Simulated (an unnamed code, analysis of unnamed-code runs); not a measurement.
# V_O (F centre) in Li2O (Fm-3m), charge +1

How does the lattice of Li2O (Fm-3m) respond to V_O (F centre) at charge +1, and which states lie at the filling edge? The model is a cell of 135 host atoms with 1 O taken out.

Method: plane-wave PAW DFT, PBE; relaxation and single points of a defect supercell at fixed charge in a uniform background, in the unnamed code.

**1. The structure**

The cell holds 134 atoms: 90 Li and 44 O. Its edges and angles: a = 9.813 Å, b = 9.813 Å, c = 16.354 Å, α = 60.0°, β = 60.0°, γ = 60.0°. It derives from Li2O (space group Fm-3m). Nearest the centre at fractional (0.333, 0.667, 0.600): Li22 at 2.00 Å, Li37 at 2.00 Å, Li41 at 2.00 Å, Li83 at 2.00 Å, Li86 at 2.00 Å, Li25 at 2.00 Å, Li71 at 2.00 Å, Li67 at 2.00 Å. The cell carries charge +1.

Screening for the image-charge correction: ε∞ = 2.92, ε0 = 7.83, from a response run on this crystal (DFPT, PBE) at that run's own cell.

The cell's shortest repeat is 9.8 Å.

The total moment is held at 1 μB.

**2. Geometry, PBE**

Random displacements of about 0.05 Å break the site symmetry at the start, so that the relaxation can reach a distorted minimum if there is one. Forces are taken at the zone centre alone. The cell holds 1 electron fewer than the neutral one, with a uniform background that keeps it neutral on the whole. The electron count is odd, so at least one spin is unpaired; this run locks the moment at 1 μB.

Contents of qp1_M1.relax_smeared/input.yaml:

```yaml
crystal:
  lattice:
    - [0.0, 2.31286717, 2.31286717]
    - [2.31286717, 0.0, 2.31286717]
    - [2.31286717, 2.31286717, 0.0]
  atoms:
    - { symbol: Li, position: [0.75, 0.75, 0.75] }
    - { symbol: Li, position: [0.25, 0.25, 0.25] }
    - { symbol: O, position: [0.0, 0.0, 0.0] }
  supercell: [3, 3, 5]
  defects: [{ vacancy: 86 }]
total_charge: 1
basis:
  ecutwfc: 420
  xc_grid: 2
hamiltonian:
  xc: pbe
kpoints:
  mp_grid: { grid: [1, 1, 1] }
magnetization:
  spin_polarized: true
  initial_magnetization: 1
  spin_locking: { lock_magnetization: hard }
scf:
  occupations: { method: fermi_dirac, width: 0.01 }
  max_iter: 60
output:
  forces: true
  charged_corrections: { epsilon: 2.92, static_epsilon: 7.83 }
relax:
  f_tol: 0.01
  max_steps: 80
  random_displacement: { amplitude: 0.05, seed: 7 }
checkpoint:
  write: "../qp1_M1.relax_smeared.run"
  compress: false
  write_wavefunctions: true
  write_every: 100000
```

Command:

```
> dft run input.yaml --threads 4 --pin off --max-ram 14131MiB --backend cpu --events-out ev --progress --plain --runs-dir out
```

Numbers of over 12 decimals in the logs are rounded to 6 here.

The log of the run:

```text
[... repeated set-up lines and file paths are left out, and long positions are rounded to six places ...]
Engine: dft, aarch64-unknown-linux-gnu
Pseudopotentials: kind: paw
Pseudopotential: Li, paw, valence charge 3, recommended cutoff 420 eV (normal), Li.paw
Pseudopotential: O, paw, valence charge 6, recommended cutoff 420 eV (normal), O.paw
Functional definition: PBE
  parameter kappa = 0.804
  parameter beta = 0.066725
  exchange = pbe_x(kappa = kappa, mu = beta*pi^2/3)
  correlation = pbe_c(beta = beta)
Crystal: 134 atoms, lattice volume = 1113.511 Å³
Basis set: ecut = 420 eV, 21843 PW (Γ), exchange–correlation on 144×144×240 points (8 copies of the dense FFT grid, shifted against one another)
Bands: 401, of which v1, the nominal top of the filled ones, is band 267 counted from 1 (266 counted from 0)
Symmetry: 1 space group operations
k-points: 1
Non-local potential: Li, projectors of the file, l = 0: 3, l = 1: 2, l = 2: 1
Non-local potential: O, projectors of the file, l = 0: 2, l = 1: 2, l = 2: 1
PAW form: soft (Blöchl's): semilocal exchange-correlation on the pseudo side does not see the compensation charge
PAW one-centre angular grid: Li, 110 points (default); XC on 64 Gauss nodes
PAW one-centre angular grid: O, 110 points (default); XC on 64 Gauss nodes
Initial density: superposition of atomic densities (chi_scale 0.1, normalization cell, long waves kept (reshape's long-wave potential 0.53 eV rms))
Starting moments: Σ|m| = 1 μB on 134 of 134 sites
Initial wavefunctions: pseudopotential atomic-orbital guess
Functional: x = pbe(κ = 0.804, μ = 0.219515), c = pbe(β = 0.066725)
SCF iter   1: F=—  HF=-43526.834325 eV  |F-HF|=—  |Δ(HF+E_count)|=         —  Δρ=2.45e-2 (↑2.29e-2 ↓2.45e-2)  dr2=1.91e1  dr2_m=6.83e-2  M=1.000 μB ∫|m|=1.020 μB  β_m=0.30  ethr=3.10e-3  ⟨swp⟩=5.0  Hψ=3122  notcnv=0  defer=172
preconditioner: auto → Resta (q_TF=auto, 2.413 Å⁻¹)  ε∞=3.0  [insulator: Δε(μ)=0.453 eV  Ē_g=14.859 eV  σ=0.010 eV  W_gap=1.00  n_scr=266 (ndim 8)  ℏωp=20.9 eV  f_vac=0.000  D(μ)=0.00/eV (n_scr^D=0)  ε∞_Penn≈3.0]
spin=Collinear: Resta preconditioning applied to the charge; magnetization (m = ρ↑ − ρ↓) channel mixes plain (no charge-response kernel on spin).
SCF iter   2: F=—  HF=-43524.583477 eV  |F-HF|=—  |Δ(HF+E_count)|=    2.25e0  Δρ=1.85e-2 (↑1.74e-2 ↓1.85e-2)  dr2=1.10e1  dr2_m=3.77e-2  M=1.000 μB ∫|m|=1.022 μB  β_m=0.65  ethr=3.10e-3  ⟨swp⟩=2.0  Hψ=931  notcnv=0  defer=240
SCF iter   3: F=—  HF=-43525.048006 eV  |F-HF|=—  |Δ(HF+E_count)|=   4.65e-1  Δρ=2.93e-3 (↑2.92e-3 ↓2.93e-3)  dr2=3.82e-1  dr2_m=1.69e-4  M=1.000 μB ∫|m|=1.040 μB  β_m=0.62  ethr=2.07e-3  ⟨swp⟩=2.5  Hψ=825  notcnv=0  defer=256
SCF iter   4: F=—  HF=-43525.083057 eV  |F-HF|=—  |Δ(HF+E_count)|=   3.51e-2  Δρ=1.30e-3 (↑1.25e-3 ↓1.30e-3)  dr2=5.22e-2  dr2_m=1.38e-4  M=1.000 μB ∫|m|=1.039 μB  β_m=0.73  ethr=7.17e-5  ⟨swp⟩=2.0  Hψ=1101  notcnv=0  defer=256
SCF iter   5: F=—  HF=-43525.128909 eV  |F-HF|=—  |Δ(HF+E_count)|=   4.59e-2  Δρ=4.64e-4 (↑4.56e-4 ↓4.64e-4)  dr2=6.48e-3  dr2_m=8.33e-6  M=1.000 μB ∫|m|=1.037 μB  β_m=0.74  ethr=9.80e-6  ⟨swp⟩=3.0  Hψ=917  notcnv=0  defer=256
SCF iter   6: F=—  HF=-43525.134070 eV  |F-HF|=—  |Δ(HF+E_count)|=   5.16e-3  Δρ=2.25e-4 (↑2.25e-4 ↓2.25e-4)  dr2=1.55e-3  dr2_m=2.79e-7  M=1.000 μB ∫|m|=1.036 μB  β_m=0.64  ethr=1.22e-6  ⟨swp⟩=2.0  Hψ=1091  notcnv=0  defer=259
SCF iter   7: F=—  HF=-43525.134407 eV  |F-HF|=—  |Δ(HF+E_count)|=   3.37e-4  Δρ=3.92e-5 (↑3.92e-5 ↓3.91e-5)  dr2=4.46e-5  dr2_m=1.20e-7  M=1.000 μB ∫|m|=1.036 μB  β_m=0.82  ethr=2.92e-7  ⟨swp⟩=2.0  Hψ=887  notcnv=0  defer=259
SCF iter   8: F=—  HF=-43525.134549 eV  |F-HF|=—  |Δ(HF+E_count)|=   1.43e-4  Δρ=2.23e-5 (↑2.20e-5 ↓2.23e-5)  dr2=1.83e-5  dr2_m=5.72e-9  M=1.000 μB ∫|m|=1.036 μB  β_m=0.67  ethr=8.36e-9  ⟨swp⟩=2.0  Hψ=895  notcnv=0  defer=259
SCF iter   9: F=-43525.134552 eV  HF=-43525.134551 eV  |F-HF|=7.34e-7  |Δ(HF+E_count)|=   1.69e-6  Δρ=4.15e-6 (↑4.14e-6 ↓4.15e-6)  dr2=5.14e-7  dr2_m=1.93e-9  M=1.000 μB ∫|m|=1.036 μB  ethr=4.69e-10  ⟨swp⟩=2.0  Hψ=1704  notcnv=0
SCF 1 converged in 9 iterations: F = -43525.134552 eV  dr2 = 5.14e-7
  greatest PAW one-centre occupation: 1.000 electrons in one spin orbital (limit 2), on the Li atom at site 72 (counted from 0), in its partial waves of l = 0
relax step   1: F+E_penalty+E_count = -43525.13455161 eV  Δ(F+E_penalty+E_count) = +0.000e0 eV  max|allowed force component| = 1.131e0 eV/Å  Δτ_max = 0.0000 Å  (9 SCF iters, dr2 threshold 2.50e-6 eV, accepted)
[... the SCF cycles and remarks between the steps are left out from here to the last step ...]
relax step   2: F+E_penalty+E_count = -43526.86180924 eV  Δ(F+E_penalty+E_count) = -1.727e0 eV  max|allowed force component| = 5.225e-1 eV/Å  Δτ_max = 0.1473 Å  (6 SCF iters, dr2 threshold 7.99e-5 eV, accepted)
relax step   3: F+E_penalty+E_count = -43527.42866712 eV  Δ(F+E_penalty+E_count) = -5.669e-1 eV  max|allowed force component| = 4.480e-2 eV/Å  Δτ_max = 0.0856 Å  (7 SCF iters, dr2 threshold 1.71e-5 eV, accepted)
relax step   4: F+E_penalty+E_count = -43527.43083899 eV  Δ(F+E_penalty+E_count) = -2.172e-3 eV  max|allowed force component| = 3.522e-3 eV/Å  Δτ_max = 0.0065 Å  (6 SCF iters, dr2 threshold 1.25e-7 eV, accepted)
iter 1 solved again at ethr=1.57e-11 eV; its pass at ethr=3.10e-3 eV (dr2=8.39e-8 eV) is discarded
SCF iter   1: F=—  HF=-43527.430839 eV  |F-HF|=—  |Δ(HF+E_count)|=         —  Δρ=1.57e-6 (↑1.57e-6 ↓1.56e-6)  dr2=8.47e-8  dr2_m=1.85e-10  M=1.000 μB ∫|m|=1.026 μB  β_m=0.30  ethr=1.57e-11  ⟨swp⟩=1.0  Hψ=2231  notcnv=0  defer=258
SCF iter   2: F=-43527.430839 eV  HF=-43527.430839 eV  |F-HF|=3.93e-9  |Δ(HF+E_count)|=   1.15e-8  Δρ=5.84e-7 (↑5.84e-7 ↓5.71e-7)  dr2=1.17e-8  dr2_m=1.06e-10  M=1.000 μB ∫|m|=1.026 μB  ethr=1.57e-11  ⟨swp⟩=2.0  Hψ=1163  notcnv=0
SCF 5 converged in 2 iterations: F = -43527.430839 eV  dr2 = 1.17e-8
relax step   5: F+E_penalty+E_count = -43527.43083904 eV  Δ(F+E_penalty+E_count) = -4.447e-8 eV  max|allowed force component| = 3.513e-3 eV/Å  Δτ_max = 0.0000 Å  (2 SCF iters, accepted)
NSCF: frozen V_eff on 1 k-points
the search or the solves at the SCF's close may have found levels that the self-consistency loop had missed (the run counts none). By its estimate they hold under 1e-12 electrons; where the run keeps them, the occupations were computed again with them
the band table was solved once a step of the walk had ended and its energy, with any forces and stress, was formed, with the checks that follow a solve (3551 applications of the Hamiltonian). They found nothing against the state; [...]
SCF converged after 2 iterations
Magnetization: 1.0000 μB (267.0000 up, 266.0000 down)
Absolute magnetization: 1.0266 μB (∫|ρ↑−ρ↓|, with the PAW one-centre terms)
Spin contamination: 0.0020 ħ² per cell (⟨S²⟩ above its minimum at these occupations)
Per-site moments (μB) at R_I (Å): [(5.420320365199492e-6, 0.825430), (5.204315294730453e-6, 0.822543), (1.095486977290152e-5, 0.814830), [... 131 left out ...]
Free energy (F): -43527.430839 eV
Harris-Foulkes:  -43527.430839 eV  (|F-HF|=3.93e-9)
Internal energy: -43527.430839 eV  (E = F + TS)
E sigma→0 (E₀):  -43527.430839 eV
Fermi energy:    5.233549 (↑ 6.274067, ↓ 4.435236) eV
--- Per-component energies (eV) ---
  E_band       = -7838.811202
  E_kinetic    = 9834.049829
  E_local      = -25909.577350  (includes V_loc(G=0)·N_el)
  E_nonlocal   = -862.696017
  E_hartree    = 8662.119889
  E_xc         = -4307.098677
  E_vxc        = -5512.048773  (∫ρ·V_xc dr)
  E_paw        = -8851.451445  (= ΣΔE_a)
  E_vpaw       = -2712.888837  (= ΣTr[D̂ρ^β])
  E_aug_tail   = 0.114338  (compensation charges beyond the density's cutoff)
  E_ewald      = -22092.891405
  E_smearing   = -0.000000  (= −TS)
  E_closure    = -0.000000  (closes the sum)
  E_deformation_potential = 17.162537  (in the stress; not in F)
  Σ components = -43527.430839   (vs F -43527.430839, Δ=0.00e0)
--- Forces (eV/Å), atoms counted from 1 ---
  atom   1  Li     0.00063568    -0.00144524    -0.00001146
  atom   2  Li    -0.00112478     0.00099030     0.00063633
  [... 19 atoms left out ...]
  atom  22  Li     0.00054844     0.00099012    -0.00008326
  [... 2 atoms left out ...]
  atom  25  Li     0.00018518    -0.00026317     0.00019453
  [... 11 atoms left out ...]
  atom  37  Li    -0.00022604    -0.00027661    -0.00173528
  [... 3 atoms left out ...]
  atom  41  Li    -0.00258609     0.00038904     0.00041704
  [... 12 atoms left out ...]
  atom  54  O      0.00123890     0.00064064    -0.00093661
  [... 12 atoms left out ...]
  atom  67  Li     0.00204992    -0.00123184    -0.00137409
  [... 3 atoms left out ...]
  atom  71  Li    -0.00041332    -0.00064134     0.00206235
  [... 11 atoms left out ...]
  atom  83  Li     0.00060428     0.00151971    -0.00040145
  atom  84  O     -0.00001735    -0.00024442    -0.00052718
  [... 1 atom left out ...]
  atom  86  Li    -0.00095804    -0.00081351    -0.00018765
  [... 48 atoms left out ...]
  max |Σ_I F_I| component: 1.98e-5 eV/Å
--- Charged-cell corrections in eV (Makov–Payne, q = +1.000 e, ε = 7.830) ---
  F (periodic)     = -43527.430839  (uncorrected; the corrections below are reported, never added to it)
  E_corr1          = +0.240653  (monopole, q²α_M/2εL)
  F Makov-Payne    = -43527.190186  (F + E_corr1; no measured alignment; for a localised charge, not one spread in a band: unchecked)
  no potential alignment in this run, which stands beside a crystal: run the host's input off dft write-host-input, and read the two finished runs by dft place-levels (neither reads a slab, a wire or a sheet, whose cell leaves a vacuum)
--- Band table (eV) ---
  k-point 0 ↑: bands = ["-40.3081", "-40.2820", "-40.2809", "-40.2728", [... 393 left out ...] "16.0441", "16.0498", "16.0626", "16.0664"]
  k-point 0 ↓: bands = ["-40.2844", "-40.2576", "-40.2566", "-40.2494", [... 393 left out ...] "16.0507", "16.0679", "16.0695", "16.0700"]
--- Relaxed structure (5 steps of the walk, 5 accepted, 0 SCFs on fresh bases) ---
  F+E_penalty+E_count = -43527.43083904 eV   max|allowed force component| = 3.513e-3 eV/Å
  atoms:
    - { symbol: Li, position: [0.250228, 0.250596, 0.149817] }
    - { symbol: Li, position: [0.083844, 0.082869, 0.050024] }
    [... 19 atoms left out ...]
    - { symbol: Li, position: [0.242023, 0.575640, 0.545371] }
    [... 2 atoms left out ...]
    - { symbol: Li, position: [0.241984, 0.575556, 0.764388] }
    [... 11 atoms left out ...]
    - { symbol: Li, position: [0.242039, 0.940471, 0.545346] }
    [... 3 atoms left out ...]
    - { symbol: Li, position: [0.059564, 0.758054, 0.654863] }
    [... 12 atoms left out ...]
    - { symbol: O, position: [0.333146, -0.000417, 0.400516] }
    [... 12 atoms left out ...]
    - { symbol: Li, position: [0.606932, 0.575583, 0.545332] }
    [... 3 atoms left out ...]
    - { symbol: Li, position: [0.424442, 0.393163, 0.654858] }
    [... 11 atoms left out ...]
    - { symbol: Li, position: [0.424502, 0.758110, 0.435779] }
    - { symbol: O, position: [0.333165, 0.666774, 0.400512] }
    [... 1 atom left out ...]
    - { symbol: Li, position: [0.424451, 0.758016, 0.654823] }
    [... 48 atoms left out ...]
```

The job ended after 98 s (4 threads of Arm Neoverse V2, shared host; peak memory 2.8 GiB).

Relaxation path:

| step | energy less that of the first step (eV) | largest force component (eV/Å) |
| --- | --- | --- |
| 1 | 0.0000 | 1.1310 |
| 2 | -1.7273 | 0.5225 |
| 3 | -2.2941 | 0.0448 |
| 4 | -2.2963 | 0.0035 |
| 5 | -2.2963 | 0.0035 |

The atoms that moved most (Å, from the sites as typed, ahead of the random displacement, the mean shift of all atoms taken out):

| atom | dx | dy | dz | length |
| --- | --- | --- | --- | --- |
| Li83 | -0.110 | -0.110 | 0.110 | 0.191 |
| Li25 | 0.110 | 0.110 | -0.110 | 0.191 |
| Li67 | -0.110 | 0.109 | 0.109 | 0.190 |
| Li41 | 0.110 | -0.109 | -0.110 | 0.190 |
| Li71 | -0.109 | 0.110 | -0.110 | 0.190 |
| Li37 | 0.109 | -0.109 | 0.109 | 0.189 |
| Li86 | 0.109 | 0.109 | 0.109 | 0.189 |
| Li22 | -0.109 | -0.109 | -0.109 | 0.189 |

The largest force component ends at 0.0035 eV/Å, within the tolerance of 0.01 eV/Å. The energy fell by 2.30 eV, counted from the randomly displaced start.

The atoms nearest to the centre after the run:

| atom | distance (Å) |
| --- | --- |
| Li22 | 2.190 |
| Li71 | 2.191 |
| Li67 | 2.192 |
| Li83 | 2.193 |
| Li41 | 2.193 |
| Li37 | 2.194 |
| Li86 | 2.194 |
| Li25 | 2.195 |

[end of part 1 of 2]

[Logs are printed without paths, hosts, clocks, repeated set-up lines and the standing remarks that a program may print on its own settings, such as how far it seeks lower states.]

[Hosts, paths, dates, database ids (printed as entryN), source tags and the programs' standing remarks are cut or masked in the printed files.]

[A defect's name tells the site on which it was built; relaxed atoms can leave that site.]

[For some hosts the program warned that the k-mesh of the response run may be too coarse for force constants and the static dielectric constant; such warnings are not shown here.]
